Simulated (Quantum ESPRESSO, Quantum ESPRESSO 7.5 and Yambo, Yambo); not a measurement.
# WO3 (Pm-3m): G0W0 with Yambo, start to end

How does a plane-wave GW calculation on WO3 (Pm-3m) run from the first input to the gap?

Calculated with Quantum ESPRESSO 7.5 and Yambo 5.3.0; PBEsol and many-body steps on it, plane waves.

## Step 1: Set-up

The structure is cubic, space group Pm-3m (No. 221). The conventional cell has a = 3.806 Å, b = 3.806 Å, c = 3.806 Å, α = 90.00°, β = 90.00°, γ = 90.00°. W has 6 O at 1.90 Å nearest. Nearest to O lie 2 W at 1.90 Å. Farther neighbours and most contacts between anions are not listed.

The cell and positions are those that the Materials Project relaxed with its own functionals (PBE, PBE+U or r2SCAN), kept fixed. Spin-orbit coupling is left out unless a step names it.

## Step 2: Ground state

This step: Quantum ESPRESSO 7.5; DFT, PBEsol, plane waves, norm-conserving pseudopotentials.

The ground-state density comes first.

pw.in reads:

```
&control
  calculation = 'scf'
  prefix = 'x'
  outdir = 'o'
  pseudo_dir = 'pseudo'
/
&system
  ibrav = 0
  nat = 4
  ntyp = 2
  ecutwfc = 72.0
  nbnd = 22
  force_symmorphic = .true.
/
&electrons
  conv_thr = 1e-10
  electron_maxstep = 80
  mixing_beta = 0.5
/
ATOMIC_SPECIES
  W 183.84 W.upf
  O 15.999 O.upf
CELL_PARAMETERS angstrom
  3.8062047500 0.0000000000 0.0000000000
  0.0000000000 3.8062047500 0.0000000000
  0.0000000000 0.0000000000 3.8062047500
ATOMIC_POSITIONS crystal
  W 0.0000000000 0.0000000000 0.0000000000
  O 0.0000000000 0.0000000000 0.5000000000
  O 0.0000000000 0.5000000000 0.0000000000
  O 0.5000000000 0.0000000000 0.0000000000
K_POINTS automatic
  6 6 6 0 0 0
```

Command:

```sh
> OMP_NUM_THREADS=1 mpirun -n 4 pw.x -nk 4 -in pw.in > pw.out
```

The program printed:

```text
Program PWSCF v.7.5 starts

     This program is part of the open-source Quantum ESPRESSO suite
     for quantum simulation of materials; please cite
         "P. Giannozzi et al., J. Phys.:Condens. Matter 21 395502 (2009);
         "P. Giannozzi et al., J. Phys.:Condens. Matter 29 465901 (2017);
         "P. Giannozzi et al., J. Chem. Phys. 152 154105 (2020);
     in publications or presentations arising from this work. More details at
     Message from routine setup:
     using ibrav=0 with symmetry is DISCOURAGED, use correct ibrav instead

     G-vector sticks info

     bravais-lattice index     =            0
     lattice parameter (alat)  =       7.1927  a.u.
     unit-cell volume          =     372.1115 (a.u.)^3
     number of atoms/cell      =            4
     number of atomic types    =            2
     number of electrons       =        32.00
     number of Kohn-Sham states=           22
     kinetic-energy cutoff     =      72.0000  Ry
     charge density cutoff     =     288.0000  Ry
     scf convergence threshold =      1.0E-10
     mixing beta               =       0.5000
     number of iterations used =            8  plain     mixing
     Exchange-correlation= PBESOL
                           (   1   4  10   8   0   0   0)

     celldm(1)=   7.192685  celldm(2)=   0.000000  celldm(3)=   0.000000
     celldm(4)=   0.000000  celldm(5)=   0.000000  celldm(6)=   0.000000

     crystal axes: (cart. coord. in units of alat)
               a(1) = (   1.000000   0.000000   0.000000 )
               a(2) = (   0.000000   1.000000   0.000000 )
               a(3) = (   0.000000   0.000000   1.000000 )

     reciprocal axes: (cart. coord. in units 2 pi/alat)
               b(1) = (  1.000000  0.000000  0.000000 )
               b(2) = (  0.000000  1.000000  0.000000 )
               b(3) = (  0.000000  0.000000  1.000000 )
     Pseudo is Norm-conserving + core correction, Zval = 14.0
     Generated using ONCVPSP code by D. R. Hamann
     Using radial grid of 1396 points,  8 beta functions with:
     Pseudo is Norm-conserving + core correction, Zval =  6.0
     Generated using ONCVPSP code by D. R. Hamann
     Using radial grid of  936 points,  5 beta functions with:
     W                14.00   183.84000     W ( 1.00)
     O                 6.00    15.99900     O ( 1.00)

     48 Sym. Ops., with inversion, found

   Cartesian axes

     site n.     atom                  positions (alat units)
         1        W      tau(   1) = (   0.0000000   0.0000000   0.0000000  )
         2        O      tau(   2) = (   0.0000000   0.0000000   0.5000000  )
         3        O      tau(   3) = (   0.0000000   0.5000000   0.0000000  )
         4        O      tau(   4) = (   0.5000000   0.0000000   0.0000000  )

     number of k points=    20
                       cart. coord. in units 2pi/alat
        k(    1) = (   0.0000000   0.0000000   0.0000000), wk =   0.0092593
        k(    2) = (   0.0000000   0.0000000   0.1666667), wk =   0.0555556
        k(    3) = (   0.0000000   0.0000000   0.3333333), wk =   0.0555556
        k(    4) = (   0.0000000   0.0000000  -0.5000000), wk =   0.0277778
        k(    5) = (   0.0000000   0.1666667   0.1666667), wk =   0.1111111
        k(    6) = (   0.0000000   0.1666667   0.3333333), wk =   0.2222222
        k(    7) = (   0.0000000   0.1666667  -0.5000000), wk =   0.1111111
        k(    8) = (   0.0000000   0.3333333   0.3333333), wk =   0.1111111
        k(    9) = (   0.0000000   0.3333333  -0.5000000), wk =   0.1111111
        k(   10) = (   0.0000000  -0.5000000  -0.5000000), wk =   0.0277778
     [... 8 further rows ...]
        k(   19) = (   0.3333333  -0.5000000  -0.5000000), wk =   0.0555556
        k(   20) = (  -0.5000000  -0.5000000  -0.5000000), wk =   0.0092593

     Dense  grid:    30839 G-vectors     FFT dimensions: (  40,  40,  40)

     Initial potential from superposition of free atoms

     starting charge      31.9995, renormalised to      32.0000
     Starting wfcs are   22 randomized atomic wfcs

     per-process dynamical memory:    28.7 Mb

     Self-consistent Calculation

     iteration #  1     ecut=    72.00 Ry     beta= 0.50

     total energy              =    -250.02275180 Ry
     estimated scf accuracy    <       1.76009403 Ry

     iteration #  2     ecut=    72.00 Ry     beta= 0.50

     total energy              =    -250.32144587 Ry
     estimated scf accuracy    <       1.97511353 Ry

     iteration #  3     ecut=    72.00 Ry     beta= 0.50

     total energy              =    -250.71828608 Ry
     estimated scf accuracy    <       0.05598013 Ry

     iteration #  4     ecut=    72.00 Ry     beta= 0.50

     total energy              =    -250.71935153 Ry
     estimated scf accuracy    <       0.01370278 Ry

     iteration #  5     ecut=    72.00 Ry     beta= 0.50

     total energy              =    -250.72283042 Ry
     estimated scf accuracy    <       0.00271810 Ry

     iteration #  6     ecut=    72.00 Ry     beta= 0.50

     total energy              =    -250.72289765 Ry
     estimated scf accuracy    <       0.00029599 Ry

     iteration #  7     ecut=    72.00 Ry     beta= 0.50

     total energy              =    -250.72300602 Ry
     estimated scf accuracy    <       0.00019338 Ry

     iteration #  8     ecut=    72.00 Ry     beta= 0.50

     total energy              =    -250.72302427 Ry
     estimated scf accuracy    <       0.00000840 Ry

     iteration #  9     ecut=    72.00 Ry     beta= 0.50

     total energy              =    -250.72302680 Ry
     estimated scf accuracy    <       0.00000088 Ry

     iteration # 10     ecut=    72.00 Ry     beta= 0.50

     total energy              =    -250.72302692 Ry
     estimated scf accuracy    <       0.00000003 Ry

     iteration # 11     ecut=    72.00 Ry     beta= 0.50

     total energy              =    -250.72302693 Ry
     estimated scf accuracy    <          4.9E-09 Ry

     iteration # 12     ecut=    72.00 Ry     beta= 0.50

     total energy              =    -250.72302693 Ry
     estimated scf accuracy    <          1.7E-10 Ry

     iteration # 13     ecut=    72.00 Ry     beta= 0.50

     End of self-consistent calculation

          k = 0.0000 0.0000 0.0000 (  3887 PWs)   bands (ev):

   -68.8568 -33.0498 -33.0498 -33.0498 -12.3875 -11.5731 -11.5731   2.8090
     2.8090   2.8090   4.7542   4.7542   4.7542   4.8787   4.8787   4.8787
     6.5158   6.5158   6.5158  11.5515  11.5515  12.7084

          k = 0.0000 0.0000 0.1667 (  3831 PWs)   bands (ev):

   -68.8566 -33.0687 -33.0489 -33.0489 -12.2664 -11.5675 -11.3648   1.8901
     2.7600   2.7600   4.0060   4.0060   4.1861   4.6785   4.8421   4.8421
     6.5296   7.6850   7.6850  11.5548  12.7028  13.3061

          k = 0.0000 0.0000 0.3333 (  3824 PWs)   bands (ev):

   -68.8563 -33.1062 -33.0471 -33.0471 -12.1295 -11.5565 -10.7422  -0.1236
     2.5385   2.5385   3.3608   3.3608   3.6426   4.5305   4.8510   4.8510
     6.5575   9.2938   9.2938  11.5614  13.8300  14.9115

          k = 0.0000 0.0000-0.5000 (  3868 PWs)   bands (ev):

     [... further k-points ...]

     highest occupied, lowest unoccupied level (ev):     5.9304    6.5158

!    total energy              =    -250.72302693 Ry
     estimated scf accuracy    <          3.3E-11 Ry

     The total energy is the sum of the following terms:
     one-electron contribution =    -122.64058618 Ry
     hartree contribution      =      73.45042987 Ry
     xc contribution           =     -57.39851317 Ry
     ewald contribution        =    -144.13435746 Ry

     convergence has been achieved in  13 iterations

     XML data file, charge density, pseudopotentials, collected wavefunctions

=------------------------------------------------------------------------------=
   JOB DONE.
=------------------------------------------------------------------------------=
```

It took 8.4 s on 4 MPI ranks of Arm Neoverse V1, shared host; peak memory 0.28 GiB.

This step gave:

```
total energy               : -3411.2606 eV
gap                        : 0.5854 eV
k of the valence top       : -0.5, -0.5, -0.5
k of the conduction bottom : 0, 0, 0
least direct gap           : 1.637 eV
```

The gap is indirect, with the least direct gap 1.05 eV higher.

## Step 3: Bands along the symmetry lines

Levels along a band path, at the cheap level, show where the edges lie and whether the meshes to come will hold them.

pw.in reads:

```
&control
  calculation = 'bands'
  prefix = 'x'
  outdir = 'o'
  pseudo_dir = 'pseudo'
/
&system
  ibrav = 0
  nat = 4
  ntyp = 2
  ecutwfc = 72.0
  nbnd = 22
  force_symmorphic = .true.
/
&electrons
  conv_thr = 1e-9
  electron_maxstep = 80
  diago_full_acc = .true.
  diago_thr_init = 5e-6
/
ATOMIC_SPECIES
  W 183.84 W.upf
  O 15.999 O.upf
CELL_PARAMETERS angstrom
  3.8062047500 0.0000000000 0.0000000000
  0.0000000000 3.8062047500 0.0000000000
  0.0000000000 0.0000000000 3.8062047500
ATOMIC_POSITIONS crystal
  W 0.0000000000 0.0000000000 0.0000000000
  O 0.0000000000 0.0000000000 0.5000000000
  O 0.0000000000 0.5000000000 0.0000000000
  O 0.5000000000 0.0000000000 0.0000000000
K_POINTS crystal
  50
  0.00000000 0.00000000 0.00000000 1
  0.00000000 0.06250000 0.00000000 1
  0.00000000 0.12500000 0.00000000 1
  0.00000000 0.18750000 0.00000000 1
  0.00000000 0.25000000 0.00000000 1
  0.00000000 0.31250000 0.00000000 1
  0.00000000 0.37500000 0.00000000 1
  0.00000000 0.43750000 0.00000000 1
  0.00000000 0.50000000 0.00000000 1
  0.06250000 0.50000000 0.00000000 1
  0.12500000 0.50000000 0.00000000 1
  0.18750000 0.50000000 0.00000000 1
  0.25000000 0.50000000 0.00000000 1
  0.31250000 0.50000000 0.00000000 1
  0.37500000 0.50000000 0.00000000 1
  0.43750000 0.50000000 0.00000000 1
  0.50000000 0.50000000 0.00000000 1
  0.43750000 0.43750000 0.00000000 1
  0.37500000 0.37500000 0.00000000 1
  0.31250000 0.31250000 0.00000000 1
  0.25000000 0.25000000 0.00000000 1
  0.18750000 0.18750000 0.00000000 1
  0.12500000 0.12500000 0.00000000 1
  0.06250000 0.06250000 0.00000000 1
  0.00000000 0.00000000 0.00000000 1
  0.06250000 0.06250000 0.06250000 1
  0.12500000 0.12500000 0.12500000 1
  0.18750000 0.18750000 0.18750000 1
  0.25000000 0.25000000 0.25000000 1
  0.31250000 0.31250000 0.31250000 1
  0.37500000 0.37500000 0.37500000 1
  0.43750000 0.43750000 0.43750000 1
  0.50000000 0.50000000 0.50000000 1
  0.43750000 0.50000000 0.43750000 1
  0.37500000 0.50000000 0.37500000 1
  0.31250000 0.50000000 0.31250000 1
  0.25000000 0.50000000 0.25000000 1
  0.18750000 0.50000000 0.18750000 1
  0.12500000 0.50000000 0.12500000 1
  0.06250000 0.50000000 0.06250000 1
  0.00000000 0.50000000 0.00000000 1
  0.50000000 0.50000000 0.50000000 1
  0.50000000 0.50000000 0.43750000 1
  0.50000000 0.50000000 0.37500000 1
  0.50000000 0.50000000 0.31250000 1
  0.50000000 0.50000000 0.25000000 1
  0.50000000 0.50000000 0.18750000 1
  0.50000000 0.50000000 0.12500000 1
  0.50000000 0.50000000 0.06250000 1
  0.50000000 0.50000000 0.00000000 1
```

The program printed:

```text
[banner, memory and clock lines left out]
Program PWSCF v.7.5 starts

     Atomic positions and unit cell read from directory:
     o/x.save/

     Message from routine setup:
     using ibrav=0 with symmetry is DISCOURAGED, use correct ibrav instead

     G-vector sticks info

     bravais-lattice index     =            0
     lattice parameter (alat)  =       7.1927  a.u.
     unit-cell volume          =     372.1115 (a.u.)^3
     number of atoms/cell      =            4
     number of atomic types    =            2
     number of electrons       =        32.00
     number of Kohn-Sham states=           22
     kinetic-energy cutoff     =      72.0000  Ry
     charge density cutoff     =     288.0000  Ry
     Exchange-correlation= PBESOL
                           (   1   4  10   8   0   0   0)

     celldm(1)=   7.192685  celldm(2)=   0.000000  celldm(3)=   0.000000
     celldm(4)=   0.000000  celldm(5)=   0.000000  celldm(6)=   0.000000

     crystal axes: (cart. coord. in units of alat)
               a(1) = (   1.000000   0.000000   0.000000 )
               a(2) = (   0.000000   1.000000   0.000000 )
               a(3) = (   0.000000   0.000000   1.000000 )

     reciprocal axes: (cart. coord. in units 2 pi/alat)
               b(1) = (  1.000000  0.000000  0.000000 )
               b(2) = (  0.000000  1.000000  0.000000 )
               b(3) = (  0.000000  0.000000  1.000000 )
     Pseudo is Norm-conserving + core correction, Zval = 14.0
     Generated using ONCVPSP code by D. R. Hamann
     Using radial grid of 1396 points,  8 beta functions with:
     Pseudo is Norm-conserving + core correction, Zval =  6.0
     Generated using ONCVPSP code by D. R. Hamann
     Using radial grid of  936 points,  5 beta functions with:
     W                14.00   183.84000     W ( 1.00)
     O                 6.00    15.99900     O ( 1.00)

     48 Sym. Ops., with inversion, found

   Cartesian axes

     site n.     atom                  positions (alat units)
         1        W      tau(   1) = (   0.0000000   0.0000000   0.0000000  )
         2        O      tau(   2) = (   0.0000000   0.0000000   0.5000000  )
         3        O      tau(   3) = (   0.0000000   0.5000000   0.0000000  )
         4        O      tau(   4) = (   0.5000000   0.0000000   0.0000000  )

     number of k points=    50
                       cart. coord. in units 2pi/alat
        k(    1) = (   0.0000000   0.0000000   0.0000000), wk =   0.0400000
        k(    2) = (   0.0000000   0.0625000   0.0000000), wk =   0.0400000
        k(    3) = (   0.0000000   0.1250000   0.0000000), wk =   0.0400000
[...]
[... 38 further rows ...]
        k(   49) = (   0.5000000   0.5000000   0.0625000), wk =   0.0400000
        k(   50) = (   0.5000000   0.5000000   0.0000000), wk =   0.0400000

     Dense  grid:    30839 G-vectors     FFT dimensions: (  40,  40,  40)

     The potential is recalculated from file :
     o/x.save/charge-density

     Starting wfcs are   22 randomized atomic wfcs

     Band Structure Calculation

     End of band structure calculation

          k = 0.0000 0.0000 0.0000 (  3887 PWs)   bands (ev):

   -68.8568 -33.0498 -33.0498 -33.0498 -12.3874 -11.5730 -11.5730   2.8090
     2.8090   2.8090   4.7542   4.7542   4.7542   4.8787   4.8787   4.8787
     6.5158   6.5158   6.5158  11.5515  11.5515  12.7084

          k = 0.0000 0.0625 0.0000 (  3847 PWs)   bands (ev):

   -68.8568 -33.0527 -33.0497 -33.0497 -12.3661 -11.5722 -11.5459   2.6846
[...]
6.5179   6.7494   6.7494  11.5520  11.7777  12.7808

          k = 0.0000 0.1250 0.0000 (  3835 PWs)   bands (ev):

[...]
6.5239   7.2734   7.2734  11.5534  12.3195  13.0177

[...]
k = 0.5000 0.5000 0.0625 (  3848 PWs)   bands (ev):

[...]
10.0817  10.0817  11.4187  13.2777  16.6025  18.4645

          k = 0.5000 0.5000 0.0000 (  3836 PWs)   bands (ev):

   -68.8557 -33.1210 -33.1210 -33.0428 -11.7979 -10.2887 -10.2887  -1.2452
    -0.9355   0.4246   2.4155   2.4155   3.6802   4.0160   4.0160   5.9189
    10.0501  10.0501  11.4179  13.0154  16.6857  18.4640

     XML data file, pseudopotentials, collected wavefunctions
```

Run time: 5.2 s. Hardware: 4 MPI ranks; peak memory 0.24 GiB; 21 s of CPU time.

Numbers from this step:

```
gap                        : 0.5853 eV
k of the valence top       : 0.5, 0.5, 0.5
k of the conduction bottom : 0, 0, 0
least direct gap           : 1.637 eV
```

The gap is 0.585 eV, as in the run before at this level.

The electronic bands at the labelled points (eV, zero at the top of the highest filled band):

```tsv
point	band 13	band 14	band 15	band 16	band 17	band 18	band 19	band 20
Γ	-1.18	-1.05	-1.05	-1.05	0.59	0.59	0.59	5.62
halfway	-2.07	-1.33	-1.08	-1.08	0.61	2.60	2.60	5.63
X	-2.46	-1.47	-1.07	-1.07	0.64	4.10	4.10	5.63
halfway	-2.05	-1.99	-1.67	-0.58	2.63	4.11	4.63	6.78
M	-2.25	-1.91	-1.91	-0.01	4.12	4.12	5.49	7.08
halfway	-1.94	-1.75	-1.69	-0.75	2.53	2.70	3.47	6.59
Γ	-1.18	-1.05	-1.05	-1.05	0.59	0.59	0.59	5.62
halfway	-3.98	-0.91	-0.91	-0.62	3.30	3.58	3.58	9.21
R	-5.41	0.00	0.00	0.00	5.51	5.51	5.51	9.14
halfway	-3.97	-0.81	-0.79	-0.47	3.50	4.57	4.72	9.28
X	-2.46	-1.47	-1.07	-1.07	0.64	4.10	4.10	5.63
jump to R	-5.41	0.00	0.00	0.00	5.51	5.51	5.51	9.14
halfway	-4.74	-0.62	-0.62	-0.01	4.65	4.65	5.50	9.84
M	-2.25	-1.91	-1.91	-0.01	4.12	4.12	5.49	7.08
```

(Continued in part 2 of 3.)

[Paths, hosts, dates, memory and timing lines, banners, echoed tables and standing remarks are left out of the program output.]

[Logs are printed without paths, hosts, clocks, repeated set-up lines and the standing remarks that a program may print on its own settings, such as how far it seeks lower states.]

[Runs of the session that timed out or met a known fault of the program may be left out.]

[Hosts, paths, dates, database ids (printed as entryN), source tags and the programs' standing remarks are cut or masked in the printed files.]
